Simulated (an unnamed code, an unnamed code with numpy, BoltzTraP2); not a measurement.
# LaN: Seebeck coefficient, 600 K against p-type doping, fitted and tested on a withheld row

System: LaN, 2 La and 2 N in the cell, space group P4/nmm. Cell as run: a = 4.351, b = 4.351, c = 3.547 Å, angles 90.0, 90.0, 90.0°, 4 atoms. From the study “Band extrema and thermoelectric coefficients of LaN”.

Method: DFT LDA, scalar-relativistic, plane waves, PAW (unnamed code). Settings shared by all rows: cutoff 420 eV. Semilocal functionals usually give gaps that are too small, and light masses that are too light along with them. Spin–orbit coupling is left out, which can shift and split bands of the heavier elements.

Boltzmann transport in rigid bands with a constant relaxation time, without phonon drag. Mean of the diagonal.

Results; the value marked ? is withheld:

```tsv
p-type doping (cm⁻³)	Seebeck coefficient, 600 K (μV/K)
1.000e17	892.3
1.000e18	694.2
3.000e18	599.5
1.000e19	495.9
3.000e19	?
1.000e20	299.4
3.000e20	209.0
1.000e21	120.9
```

**Question.** Fit the rows given and predict the Seebeck coefficient, 600 K at p-type doping = 3.000e19 cm⁻³.

**Law.** For a non-degenerate semiconductor the Seebeck coefficient moves by (k/e) ln 10 = 198 μV/K for each decade of carriers, a straight line in log10 n. Only rows with |S| over 200 μV/K (a picked bound, near the onset of degeneracy) and past any maximum of |S| are used. In symbols, S = c0 + c1 log10 n, with Seebeck coefficient, 600 K in μV/K.

**Fit.** Least squares on 6 rows: the means are 18.8257 for log10 n and 531.717 for the value; the sums about the means are Sxx = 8.27271 and Sxy = -1628.07. So c1 = Sxy/Sxx = -196.8 and c0 = 531.717 − c1 × 18.8257 = 4236.61.

```tsv
p-type doping (cm⁻³)	log10 n	computed	fit	computed − fit
1.000e17	17	892.3	891.01	1.29
1.000e18	18	694.2	694.21	-0.01
3.000e18	18.477	599.5	600.34	-0.84
1.000e19	19	495.9	497.41	-1.51
1.000e20	20	299.4	300.61	-1.21
3.000e20	20.477	209.0	206.74	2.26
```

The slope is -197 μV/K a decade, 99 % of the non-degenerate 198.

**Prediction.** At p-type doping = 3.000e19 cm⁻³, log10 n = 19.477, so the law predicts 403.54 μV/K. The computed value is 401.7 μV/K, 1.84 below the prediction (0.5 % of it). The row lies between fitted rows, so this is an interpolation. The miss is 1.3 times the rms residual of the fit, 1.37.

Measured cost of this study's runs, whether or not they are used above (unnamed code, LDA, LaN, 4 atoms, cutoff 420 eV), all on 2 threads of Arm Neoverse V2, shared host:

| run | k-mesh | dense mesh | runs | wall time |
| --- | --- | --- | --- | --- |
| SCF | 4×4×6 | – | 1 | 1.5 s |
| cell relaxation | 6×6×8 | – | 3 | 5 to 25 s each |
| SCF | 6×6×8 | – | 1 | 2.2 s |
| SCF, dense-mesh levels and bands, from a saved state | 6×6×8 | 14×14×16 | 1 | 12 s |
| SCF and states at listed k-points, from a saved state | 6×6×8 | – | 3 | 3.2 to 6.3 s each |

[Launcher and loader lines and one remark on files are left out of these logs.]

[Logs are printed without paths, hosts, clocks, repeated set-up lines and the standing remarks that a program may print on its own settings, such as how far it seeks lower states.]

[Hosts, paths, dates, database ids (printed as entryN), source tags and the programs' standing remarks are cut or masked in the printed files.]
